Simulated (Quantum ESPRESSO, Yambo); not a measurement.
Two runs on AgRhO2 (R-3m).

Symmetry: R-3m, No. 166, trigonal system. Conventional cell: a = 3.118 Å, b = 3.118 Å, c = 18.999 Å, α = 90.00°, β = 90.00°, γ = 120.00°. Nearest to Ag lie 2 O at 2.15 Å. Nearest to Rh lie 6 O at 2.07 Å. Nearest to O lie 3 Rh at 2.07 Å and 1 Ag at 2.15 Å. Farther neighbours and most contacts between anions are not listed.

```cif
data_structure
_symmetry_space_group_name_H-M 'P 1'
_symmetry_Int_Tables_number 1
_cell_length_a 6.5841
_cell_length_b 6.5841
_cell_length_c 6.5841
_cell_angle_alpha 27.397
_cell_angle_beta 27.397
_cell_angle_gamma 27.397
_cell_volume 53.34
loop_
_atom_site_label
_atom_site_type_symbol
_atom_site_fract_x
_atom_site_fract_y
_atom_site_fract_z
_atom_site_occupancy
Ag1 Ag 0.00000 0.00000 0.00000 1
Rh2 Rh 0.50000 0.50000 0.50000 1
O3 O 0.88697 0.88697 0.88697 1
O4 O 0.11303 0.11303 0.11303 1
```

The cell and positions are those that the Materials Project relaxed with its own functionals (PBE, PBE+U or r2SCAN), kept fixed.

The first (Yambo, G0W0 on PBEsol, norm-conserving files, 4×4×4 mesh, 88 bands, screening to 115.6 eV, Godby-Needs plasmon pole) moved the gap on the mesh from 0.62 eV to 1.01 eV.

What gap does the second give (Yambo, one-shot COHSEX on PBEsol, norm-conserving files, 4×4×4 mesh, 88 bands, screening to 115.6 eV, static)?

1.38 eV, that is +0.36 eV from the first. The static limit lacks the factor Z and usually overshoots.

In the one-shot COHSEX run levels were corrected at 3 k points alone, so a gap called «on the mesh» is the least over those, and an edge elsewhere would be missed.

A denser mesh or path gives a starting gap of 0.43 eV: the GW mesh misses a band edge, so its gaps are not the fundamental one.

Wall times in the study that this comes from, which may hold more runs than are used here (PBEsol, AgRhO2, 4 atoms, cutoff 80 Ry), all on 4 MPI ranks of Arm Neoverse V1, shared host:

| program | run | k-mesh | bands | wall time |
| --- | --- | --- | --- | --- |
| Quantum ESPRESSO's pw.x | SCF | 8×8×8 | – | 2.8 min |
| Quantum ESPRESSO's pw.x | states at fixed density | 4×4×4 | 183 | 72 s |

Each time is that of one step. Some steps read the files of earlier runs, which need not all be listed here.

[Paths, hosts, dates, memory and timing lines, banners, echoed tables and standing remarks are left out of the program output.]

[Logs are printed without paths, hosts, clocks, repeated set-up lines and the standing remarks that a program may print on its own settings, such as how far it seeks lower states.]

[Runs of the session that timed out or met a known fault of the program may be left out.]

[Hosts, paths, dates, database ids (printed as entryN), source tags and the programs' standing remarks are cut or masked in the printed files.]

[This study's Quantum ESPRESSO runs used version 7.5.]
